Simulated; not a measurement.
# NaBH6N2: valence-band photoemission, part 4 of 6

What would valence photoemission of NaBH6N2 look like, and what sets its shape?

DFT, r2SCAN, plane-wave PAW, default files, scalar-relativistic (the session's first sound run).

So far. Step 2 (Self-consistent run, DOS and bands): At this level the gap is 4.77 eV on the path. Step 3 (With PBEsol): At this level the gap is 4.17 eV on the path.

### 4. With LDA

This step: DFT, LDA, plane-wave PAW, default files, scalar-relativistic.

The run is repeated with LDA on the same cell, to see how much the levels hang on the functional.

Contents of input.yaml:

```yaml
crystal:
  lattice:
    - [4.97456, 0.0, 0.0]
    - [0.0, 7.9607, 0.0]
    - [-4.3569432416, 0.0, 9.2730450743]
  atoms:
    - { symbol: Na, position: [0.6343, 0.59068, 0.82615] }
    - { symbol: Na, position: [0.3657, 0.09068, 0.67385] }
    - { symbol: Na, position: [0.3657, 0.40932, 0.17385] }
    - { symbol: Na, position: [0.6343, 0.90932, 0.32615] }
    - { symbol: "N", position: [0.2004, 0.9066, 0.8104] }
    - { symbol: "N", position: [0.7996, 0.4066, 0.6896] }
    - { symbol: "N", position: [0.7996, 0.0934, 0.1896] }
    - { symbol: "N", position: [0.2004, 0.5934, 0.3104] }
    - { symbol: "N", position: [0.42721, 0.80537, 0.92211] }
    - { symbol: "N", position: [0.57279, 0.30537, 0.57789] }
    - { symbol: "N", position: [0.57279, 0.19463, 0.07789] }
    - { symbol: "N", position: [0.42721, 0.69463, 0.42211] }
    - { symbol: B, position: [0.3295, 0.7408, 0.03695] }
    - { symbol: B, position: [0.6705, 0.2408, 0.46305] }
    - { symbol: B, position: [0.6705, 0.2592, 0.96305] }
    - { symbol: B, position: [0.3295, 0.7592, 0.53695] }
    - { symbol: H, position: [0.0614, 0.9564, 0.8521] }
    - { symbol: H, position: [0.9386, 0.4564, 0.6479] }
    - { symbol: H, position: [0.9386, 0.0436, 0.1479] }
    - { symbol: H, position: [0.0614, 0.5436, 0.3521] }
    - { symbol: H, position: [0.1314, 0.6342, 0.9836] }
    - { symbol: H, position: [0.8686, 0.1342, 0.5164] }
    - { symbol: H, position: [0.8686, 0.3658, 0.0164] }
    - { symbol: H, position: [0.1314, 0.8658, 0.4836] }
    - { symbol: H, position: [0.0699, 0.826, 0.73014] }
    - { symbol: H, position: [0.9301, 0.326, 0.76986] }
    - { symbol: H, position: [0.9301, 0.174, 0.26986] }
    - { symbol: H, position: [0.0699, 0.674, 0.23014] }
    - { symbol: H, position: [0.6073, 0.88349, 0.96728] }
    - { symbol: H, position: [0.3927, 0.38349, 0.53272] }
    - { symbol: H, position: [0.3927, 0.11651, 0.03272] }
    - { symbol: H, position: [0.6073, 0.61651, 0.46728] }
    - { symbol: H, position: [0.5446, 0.6762, 0.13717] }
    - { symbol: H, position: [0.4554, 0.1762, 0.36283] }
    - { symbol: H, position: [0.4554, 0.3238, 0.86283] }
    - { symbol: H, position: [0.5446, 0.8238, 0.63717] }
    - { symbol: H, position: [0.227, 0.8558, 0.0866] }
    - { symbol: H, position: [0.773, 0.3558, 0.4134] }
    - { symbol: H, position: [0.773, 0.1442, 0.9134] }
    - { symbol: H, position: [0.227, 0.6442, 0.5866] }
kpoints:
  mp_grid: { grid: [4, 4, 2] }
  band_path:
    path:
      - [0.0, 0.0, 0.0]
      - [0.0, 0.5, 0.0]
      - [0.0, 0.5, 0.5]
      - [0.0, 0.0, 0.5]
      - [0.0, 0.0, 0.0]
      - [-0.5, 0.0, 0.5]
      - [-0.5, 0.5, 0.5]
      - [0.0, 0.5, 0.0]
      - [-0.5, 0.5, 0.0]
      - [-0.5, 0.0, 0.0]
    npoints: 6
scf:
  occupations: { method: fermi_dirac, width: 0.02 }
  n_extra_bands: 40
hamiltonian:
  xc: lda
  pseudopotentials: { kind: paw }
output:
  forces: true
  stress: true
  dos:
    projected:
      site_lists:
        Na: [0, 1, 2, 3]
        "N": [4, 5, 6, 7, 8, 9, 10, 11]
        B: [12, 13, 14, 15]
        H: [16, 17, 18, 19, 20, 21, 22, 23, 24, 25, 26, 27, 28, 29, 30, 31, 32, 33, 34, 35, 36, 37, 38, 39]
    de: 0.05
    e_range: [-30, 12]
    nscf_kmesh: { grid: [8, 4, 4] }
  fatbands: true
```

On the command line:

```sh
$ dft run input.yaml --threads 4 --pin off --max-ram 8192MiB --backend cpu --events-out ev --progress --plain --runs-dir out
```

Numbers of over 12 decimals in the logs are rounded to 6 here.

Output:

```text
[...]
Crystal: 40 atoms, lattice volume = 367.222 Å³
Basis set: ecut = 420 eV, 7223 PW (Γ)
Bands: 96, of which v1, the nominal top of the filled ones, is band 56 counted from 1 (55 counted from 0)
Symmetry: 4 space group operations
[...]
k-points: 18 of 32
[...]
SCF iter   1: F=—  HF=-9840.841783 eV  |F-HF|=—  |Δ(HF+E_count)|=         —  Δρ=1.06e-2  dr2=2.91e-1  ethr=1.77e-3  ⟨swp⟩=6.0  Hψ=7781  notcnv=0  defer=203
[...]
SCF iter   8: F=-9840.722886 eV  HF=-9840.722886 eV  |F-HF|=1.45e-8  |Δ(HF+E_count)|=   4.42e-8  Δρ=2.42e-6  dr2=2.25e-8  ethr=8.93e-11  ⟨swp⟩=13.1  Hψ=9925  notcnv=0
SCF 1 converged in 8 iterations: F = -9840.722886 eV  dr2 = 2.25e-8
[...]
SCF converged after 8 iterations
Free energy (F): -9840.722886 eV
[...]
Internal energy: -9840.722886 eV  (E = F + TS)
E sigma→0 (E₀):  -9840.722886 eV
Fermi energy:    2.398953 eV
[...]
--- Forces (eV/Å), atoms counted from 1 ---
  atom   1  Na    -0.04998651     0.02029951    -0.00701734
  atom   2  Na     0.04998651     0.02029951     0.00701734
  atom   3  Na     0.04998651    -0.02029951     0.00701734
  atom   4  Na    -0.04998651    -0.02029951    -0.00701734
  atom   5  N      0.38491924    -0.45388968     0.56509648
  atom   6  N     -0.38491924    -0.45388968    -0.56509648
  atom   7  N     -0.38491924     0.45388968    -0.56509648
  atom   8  N      0.38491924     0.45388968     0.56509648
  atom   9  N     -0.65710219     0.27609289    -0.29252346
  atom  10  N      0.65710219     0.27609289     0.29252346
  atom  11  N      0.65710219    -0.27609289     0.29252346
  atom  12  N     -0.65710219    -0.27609289    -0.29252346
  atom  13  B      0.33518792     0.15343040    -0.38539086
  atom  14  B     -0.33518792     0.15343040     0.38539086
  atom  15  B     -0.33518792    -0.15343040     0.38539086
  atom  16  B      0.33518792    -0.15343040    -0.38539086
  atom  17  H     -0.08471905     0.03642389     0.08611718
  atom  18  H      0.08471905     0.03642389    -0.08611718
  atom  19  H      0.08471905    -0.03642389    -0.08611718
  atom  20  H     -0.08471905    -0.03642389     0.08611718
  atom  21  H     -0.04138595    -0.09453120     0.00896118
  atom  22  H      0.04138595    -0.09453120    -0.00896118
  atom  23  H      0.04138595     0.09453120    -0.00896118
  atom  24  H     -0.04138595     0.09453120     0.00896118
  atom  25  H     -0.01080929    -0.09443556    -0.09825634
  atom  26  H      0.01080929    -0.09443556     0.09825634
  atom  27  H      0.01080929     0.09443556     0.09825634
  atom  28  H     -0.01080929     0.09443556    -0.09825634
  atom  29  H      0.09034894     0.10895627     0.05569546
  atom  30  H     -0.09034894     0.10895627    -0.05569546
  atom  31  H     -0.09034894    -0.10895627    -0.05569546
  atom  32  H      0.09034894    -0.10895627     0.05569546
  atom  33  H      0.07231124    -0.02116054     0.08602221
  atom  34  H     -0.07231124    -0.02116054    -0.08602221
  atom  35  H     -0.07231124     0.02116054    -0.08602221
  atom  36  H      0.07231124     0.02116054     0.08602221
  atom  37  H     -0.05318218     0.07958351     0.03575513
  atom  38  H      0.05318218     0.07958351    -0.03575513
  atom  39  H      0.05318218    -0.07958351    -0.03575513
  atom  40  H     -0.05318218    -0.07958351     0.03575513
  max |Σ_I F_I| component: 2.78e-16 eV/Å
--- Stress (GPa, compression-positive) ---
       -2.008754      -0.000000       0.220875
       -0.000000      -2.390581       0.000000
        0.220875       0.000000      -3.339686
  P = ⅓ Tr σ = -2.5797 GPa (-25.797 kbar)
--- Band table (eV; the first three rows and the last of 18) ---
  k-point 0: bands = [... 52 lower, -0.0403, -0.0325, 0.2265, 0.4304, 4.4871, 4.9919, 5.0404, 5.2589, ... 36 higher]
  k-point 1: bands = [... 52 lower, -0.0725, -0.0725, 0.3293, 0.3293, 4.6196, 4.6196, 5.6034, 5.6034, ... 36 higher]
  k-point 2: bands = [... 52 lower, -0.0466, -0.0418, 0.2704, 0.4146, 4.6254, 5.0614, 5.1161, 5.1351, ... 36 higher]
  k-point 17: bands = [... 52 lower, -0.0481, -0.0481, 0.1625, 0.1625, 5.0714, 5.0714, 5.4256, 5.4256, ... 36 higher]
```

Wall time 44 s (4 threads of Intel Xeon at 2.60GHz (Ice Lake), shared host); peak memory 1.6 GiB.

This step gave:

```
free energy                                    : -9840.7229 eV
Fermi energy                                   : 2.399 eV
pressure                                       : -2.580 GPa
gap on the k-mesh                              : 3.926 eV
share of occupied states in no projected shell : 0.0054 of the occupied states in the window
gap on the path                                : 3.977 eV
least direct gap on the path                   : 3.986 eV
valence top on path                            : 0.0015 eV
```

Electronic bands along the path, in eV, zero at the valence-band maximum; v1 is the highest filled band, c1 the lowest empty one:

```csv
point,v4,v3,v2,v1,c1,c2,c3,c4
Γ,-0.47,-0.46,-0.20,0.00,4.06,4.56,4.61,4.83
halfway,-0.48,-0.47,-0.16,-0.02,4.20,4.63,4.69,4.71
Z,-0.48,-0.48,-0.07,-0.07,4.48,4.48,4.73,4.73
halfway,-0.48,-0.48,-0.09,-0.09,4.48,4.48,4.66,4.66
D,-0.48,-0.48,-0.10,-0.10,4.48,4.48,4.60,4.60
halfway,-0.49,-0.49,-0.10,-0.10,4.28,4.28,4.94,4.94
B,-0.50,-0.50,-0.10,-0.10,4.19,4.19,5.17,5.17
halfway,-0.49,-0.48,-0.17,-0.03,4.08,4.37,4.89,4.97
Γ,-0.47,-0.46,-0.20,0.00,4.06,4.56,4.61,4.83
halfway,-0.54,-0.52,-0.19,-0.01,3.98,4.47,4.89,4.96
A,-0.58,-0.58,-0.09,-0.09,4.29,4.29,5.09,5.09
halfway,-0.55,-0.55,-0.17,-0.17,4.42,4.42,5.11,5.11
E,-0.48,-0.48,-0.27,-0.27,4.64,4.64,5.00,5.00
halfway,-0.51,-0.51,-0.16,-0.16,4.50,4.50,4.80,4.80
Z,-0.48,-0.48,-0.07,-0.07,4.48,4.48,4.73,4.73
halfway,-0.50,-0.50,-0.14,-0.14,4.45,4.45,4.89,4.89
C2,-0.53,-0.53,-0.20,-0.20,4.53,4.53,5.01,5.01
halfway,-0.60,-0.46,-0.20,-0.11,4.35,4.57,4.91,5.14
Y2,-0.62,-0.45,-0.16,-0.06,4.28,4.65,4.83,4.83
```

Of the projections kept (Na s, N s, N p, B s, B p, H s, not projected), the largest for each band there; the rest of the weight can lie on other orbitals:

```
point        v4        v3        v2        v1         c1         c2                  c3                  c4
    Γ  N p 0.62  N p 0.62  N p 0.62  N p 0.60  Na s 0.36   H s 0.23            H s 0.30            H s 0.24
    Z  N p 0.57  N p 0.57  N p 0.65  N p 0.65  Na s 0.33  Na s 0.33            H s 0.27            H s 0.27
    D  N p 0.55  N p 0.55  N p 0.65  N p 0.65  Na s 0.32  Na s 0.32           Na s 0.27           Na s 0.27
    B  N p 0.62  N p 0.62  N p 0.61  N p 0.61  Na s 0.32  Na s 0.32            H s 0.33            H s 0.33
    Γ  N p 0.62  N p 0.62  N p 0.62  N p 0.60  Na s 0.36   H s 0.23            H s 0.30            H s 0.24
    A  N p 0.69  N p 0.69  N p 0.58  N p 0.58   H s 0.29   H s 0.29  not projected 0.30  not projected 0.30
```

The DOS has structure finer than the step of the table below, so its rows give means over 2 eV, whole bins alone (the curve runs from -23.5 to 11.3 eV). Peaks (eV: height): total -22.0: 160, -18.2: 40, -13.0: 80.0, -6.1: 45.9; N 2p -7.1: 16.6, -6.1: 33.6, -1.2: 16.2, -0.5: 19.5; H 1s -13.0: 19.6, -6.1: 9.37, -2.6: 10.3, -0.5: 7.83; B 2p -4.3: 5.46, -2.9: 6.33, -2.6: 10.8, -2.0: 7.20; N 2s -18.2: 25.4, -18.0: 23.8, -13.0: 39.0.

* holds the states left over by the projection beside any projected weight of its own. DOS against E, zero at the valence-band maximum; means over each step; 7 of 9 lines; values in states/eV/cell:

| E (eV) | total | N 2p | H 1s | B 2p | N 2s | B 2s | Na 3s |
| --- | --- | --- | --- | --- | --- | --- | --- |
| -22 | 12.0 | 0.0108 | 0.0144 | 0.00709 | 0.00997 | 8.6e-4 | 9.1e-4 |
| -20 | 0 | 0 | 0 | 0 | 0 | 0 | 0 |
| -18 | 4.00 | 0.391 | 0.745 | 0.145 | 2.57 | 0.0675 | 0.0397 |
| -16 | 0 | 0 | 0 | 0 | 0 | 0 | 0 |
| -14 | 1.89 | 0.347 | 0.463 | 0.0662 | 0.924 | 0.0651 | 0.00667 |
| -12 | 2.11 | 0.386 | 0.515 | 0.0736 | 1.03 | 0.0724 | 0.00742 |
| -10 | 0 | 0 | 0 | 0 | 0 | 0 | 0 |
| -8 | 5.93 | 3.01 | 1.71 | 0.0757 | 0.0497 | 0.967 | 0.0568 |
| -6 | 6.07 | 4.29 | 1.37 | 0.231 | 0.0245 | 0.0792 | 0.0218 |
| -4 | 4.33 | 1.48 | 1.24 | 1.04 | 0.212 | 0.259 | 0.0610 |
| -2 | 10.2 | 3.03 | 3.35 | 3.31 | 0.227 | 0.0332 | 0.161 |
| 0 | 5.49 | 3.53 | 1.12 | 0.406 | 0.228 | 0.00876 | 0.105 |
| 2 | 0 | 0 | 0 | 0 | 0 | 0 | 0 |
| 4 | 3.42 | 0.299 | 0.875 | 0.378 | 0.485 | 0.170 | 0.629 |
| 6 | 8.95 | 0.918 | 1.98 | 0.931 | 0.552 | 0.183 | 1.41 |
| 8 | 10.9 | 1.95 | 2.18 | 1.06 | 0.471 | 0.196 | 0.622 |
| 10 | 10.2 | 1.40 | 1.96 | 0.929 | 0.306 | 0.190 | 0.283 |

Simulated valence spectra by photon energy, shown to 13 eV, since a deeper line would dwarf them at some energies; the 100 % can be that line's tail at the edge; this run's widths, added to any smearing of the DOS itself: Gaussian 0.3 eV, Lorentzian 0.2 eV plus 0.08 an eV of depth. The intensity by binding energy, zero at the valence-band maximum; values in % of the maximum within 13 eV:

```csv
binding energy (eV),21.2 eV,40.8 eV,1486.7 eV,8047.8 eV
-1.0,3.38,3.20,2.11,1.43
-0.5,7.41,6.99,3.74,2.61
0.0,55.8,52.6,22.8,16.3
0.5,83.2,79.4,35.1,25.6
1.0,98.9,98.8,44.9,32.7
1.5,39.0,34.8,15.6,11.4
2.0,62.0,39.6,12.8,9.22
2.5,76.2,50.4,18.3,13.8
3.0,48.4,33.5,12.8,9.61
3.5,18.1,14.1,7.65,5.76
4.0,29.7,25.1,16.3,12.9
4.5,50.5,43.2,28.9,23.5
5.0,30.5,27.0,16.4,12.6
5.5,30.3,28.6,10.9,6.51
6.0,72.0,69.2,18.7,8.49
6.5,67.3,64.3,19.6,9.81
7.0,70.5,66.8,25.1,14.6
7.5,62.6,58.9,29.2,19.2
8.0,39.1,36.8,21.1,14.4
8.5,15.6,15.1,10.7,7.46
9.0,7.68,7.97,7.74,5.66
9.5,4.67,5.37,7.34,5.64
10.0,3.19,4.27,8.02,6.47
10.5,2.34,3.89,9.66,8.17
11.0,1.80,4.10,12.8,11.3
11.5,-,5.11,18.9,17.5
12.0,-,7.87,32.8,31.6
12.5,-,14.9,66.0,65.4
```

Maxima picked by a test of local sharpness, so broad peaks and shoulders can be missing; peaks within 0.45 eV of a curve's cut are left out. Valence peaks, by row:

```
photon energy (eV)  binding energy (eV)  height (% of the maximum within 13 eV)  main shell  its share (%)
              21.2                 6.97                                   70.63        N 2p           74.5
              21.2                 6.17                                   78.06        N 2p          79.68
              21.2                 4.47                                    50.8        N 2p          54.46
              21.2                 2.52                                   76.29        H 1s          38.24
              21.2                 1.02                                     100        N 2p           82.5
              21.2               0.5197                                   83.35        N 2p           77.1
              40.8                21.97                                   44.65       Na 2p          97.72
              40.8                18.12                                   17.38        N 2s          51.56
              40.8                12.97                                   22.06        N 2s          40.92
              40.8                 6.97                                   66.87        N 2p          85.26
              40.8                 6.17                                   75.01        N 2p          89.79
              40.8                 4.47                                   43.41        N 2p          69.06
              40.8                 2.52                                   50.56        N 2p          49.08
              40.8                 1.02                                     100        N 2p          89.25
              40.8               0.5197                                   79.66        N 2p          87.27
              1487                21.97                                   262.4       Na 2p          98.09
              1487                18.12                                   110.2        N 2s          83.98
              1487                13.02                                   100.1        N 2s          93.19
              1487                 7.52                                   29.32        B 2s          47.09
              1487                 6.17                                   20.25        N 2p          60.88
              1487                 4.47                                   29.04        N 2s          56.39
              1487                 2.57                                   18.52        N 2s          53.57
              1487                 1.02                                    45.5        N 2s          56.33
              1487               0.5197                                   35.29        N 2s           55.3
              8048                21.97                                   80.15       Na 2p          93.59
              8048                18.12                                   102.1        N 2s          94.41
              8048                13.02                                     100        N 2s          97.09
              8048                 7.57                                   19.39        B 2s          59.79
              8048                 4.47                                   23.62        N 2s          72.23
              8048                 2.57                                   13.98        N 2s          73.95
              8048                 1.07                                   33.21        N 2s           80.3
              8048               0.5197                                   25.73        N 2s          79.02
```

Spectra as before, but with a recipe of its own (widths, and in some runs the light), which changes peak heights and what is resolved: Gaussian 0.3 eV, Lorentzian 0.2 eV plus 0.08 times the binding energy, unpolarised light, analyser at 60°, Fermi edge at 300 K; some photon energies differ too.

The two runs compared:

```csv
quantity,this run,base run,difference
gap on the path (eV),3.977,4.7735,-0.797
least direct gap on the path (eV),3.9865,4.7881,-0.802
gap on the k-mesh (eV),3.9256,4.7376,-0.812
```

One result that differs is the gap on the k-mesh, 3.93 eV against 4.74 eV.

At this level the gap is 3.98 eV on the path.

(Continued in part 5 of 6.)

[Logs are printed without paths, hosts, clocks, repeated set-up lines and the standing remarks that a program may print on its own settings, such as how far it seeks lower states.]

[Hosts, paths, dates, database ids (printed as entryN), source tags and the programs' standing remarks are cut or masked in the printed files.]

[Maps of the electrostatic potential energy from the program leave out the sawtooth potential of an applied field or a dipole correction, so their vacuum need not be flat; work functions include it.]

[Peak lists hold at most the 14 tallest peaks of each spectrum; further lines can be left out.]
